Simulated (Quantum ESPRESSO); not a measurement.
## CdF2: pressure against volume, fitted and tested on a withheld row

System: CdF2, 1 Cd and 2 F in the cell, space group Fm-3m. From the study “CdF2 (Fm-3m): from Born charge to LO-TO splitting”.

Method: DFT LDA, scalar-relativistic, plane waves, PseudoDojo norm-conserving pseudopotentials (Quantum ESPRESSO 7.5). Settings shared by all rows: cutoff 112 Ry, 8×8×8 k-mesh, fixed occupations, SCF threshold 1.00e-12 Ry.

Each row is one run; the cell is scaled evenly and the fractional positions agree within 0.0002.

The table, with one value held back (times on 4 MPI ranks of Intel Xeon Platinum 8488C (Sapphire Rapids), shared host):

```csv
volume (Å³/atom),pressure (GPa),time
11.649,9.12,17 s
12.02,4.17,16 s
12.392,0.01,16 s
12.764,?,17 s
13.136,-6.41,18 s
```

Q: What pressure should the row at volume = 12.764 Å³/atom hold? Fit a suitable law to the other rows.

**Law.** The bulk modulus is B = −dP/d ln V, and it changes with volume, so the pressure is fitted as a parabola in u = ln(V/12.392). In symbols, P = c0 + c1 u + c2 u², with pressure in GPa.

**Fit.** Least squares on 4 rows gives c0 = -0.0052954, c1 = -128.082 and c2 = 313.538.

```csv
volume (Å³/atom),u,computed,fit,computed − fit
11.649,-0.061831,9.12,9.113,0.007
12.02,-0.030479,4.17,4.190,-0.020
12.392,0,0.01,-0.005,0.015
13.136,0.058305,-6.41,-6.407,-0.003
```

At V = 12.392, where u = 0, the slope gives B = −dP/d ln V = 128 GPa. The fit crosses zero pressure at u = -4.1e-5, V = 12.39 Å³/atom.

**Prediction.** At volume = 12.764 Å³/atom, u = 0.029578, so the law predicts -3.519 GPa. The computed value is -3.48 GPa, 0.039 above the prediction (1.1 % of it). The row lies between fitted rows, so this is an interpolation.

[Host names and launcher messages were left out of these logs when they were recorded.]

[Logs are printed without paths, hosts, clocks, repeated set-up lines and the standing remarks that a program may print on its own settings, such as how far it seeks lower states.]

[Hosts, paths, dates, database ids (printed as entryN), source tags and the programs' standing remarks are cut or masked in the printed files.]
